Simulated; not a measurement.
# Calculated records

Glassy Ba4.1Hf30.6O65.3 (121 atoms): cheaper and dearer calculations compared. The cell holds 121 atoms: 5 Ba, 37 Hf and 79 O. Cell: a = 11.844 Å, b = 11.844 Å, c = 11.844 Å, α = 90.0°, β = 90.0°, γ = 90.0°. 121 atoms (5 Ba, 37 Zr, 79 O) placed at random at 5.15 g/cm^3, melted at 4500 K for 20 ps at fixed volume with the Morse and Coulomb pair potential with partial charges (Pedone, Malavasi, Menziani, Cormack and Segre, J. Phys. Chem. B 110, 11780 (2006)). Quenched from 4500 K to 300 K at 20 K/ps and fixed volume, held 20 ps at zero pressure. Then Zr was replaced by Hf (the potential has no terms for the new elements, so the cell is a start for a DFT relaxation). The calculation used Kohn-Sham DFT, PBE, PAW (set soft_2), plane waves (and 2 further levels or steps), with cutoff 420 eV, 1×1×1 k-mesh, fixed occupations, threads 8, repeats 1×1×1 in one of its runs. The free energy per atom is -5425.3030 eV/atom. The pressure is -2.896 GPa. The r.m.s. force component is 0.6479 eV/Å. The spacing of highest filled and lowest empty level is 3.232 eV. The wall time of the 6 DFT runs is 7.9 min. It took 6 runs, 7.9 min in all on 8 threads of Intel Xeon at 2.70GHz, shared host (the runs of this entry). No finished run tests a higher cutoff or a denser k-mesh on its own, so convergence there is open. Of the numerical variants, cutoff 300 eV (5.7 %) and cutoff 250 eV (18 %) lie over 1 %. The change to functional LDA moves the forces by 141 meV/Å r.m.s. (22 %). Left aside here: hamiltonian.hubbard.double_counting = "fll" and hamiltonian.hubbard.sites = [{"species": "Hf", "l": "d", "u_eff": 2.0}] (48 meV/Å). One k-point samples the zone, so gaps and level spacings can miss the band edges. In the reference run: between filled and empty levels lie 3.23 eV (at Γ alone); a semilocal functional tends to put such gaps too low. In a disordered cell it changes from sample to sample, and tail or defect levels can set it. The pressure of -2.9 GPa is that of one thermal frame, in which the classical model's bond lengths enter as well as the volume, without the kinetic term. The levels lack spin–orbit coupling, which is large for the heavy elements here.

[Hosts, paths, dates, database ids (printed as entryN), source tags and the programs' standing remarks are cut or masked in the printed files.]
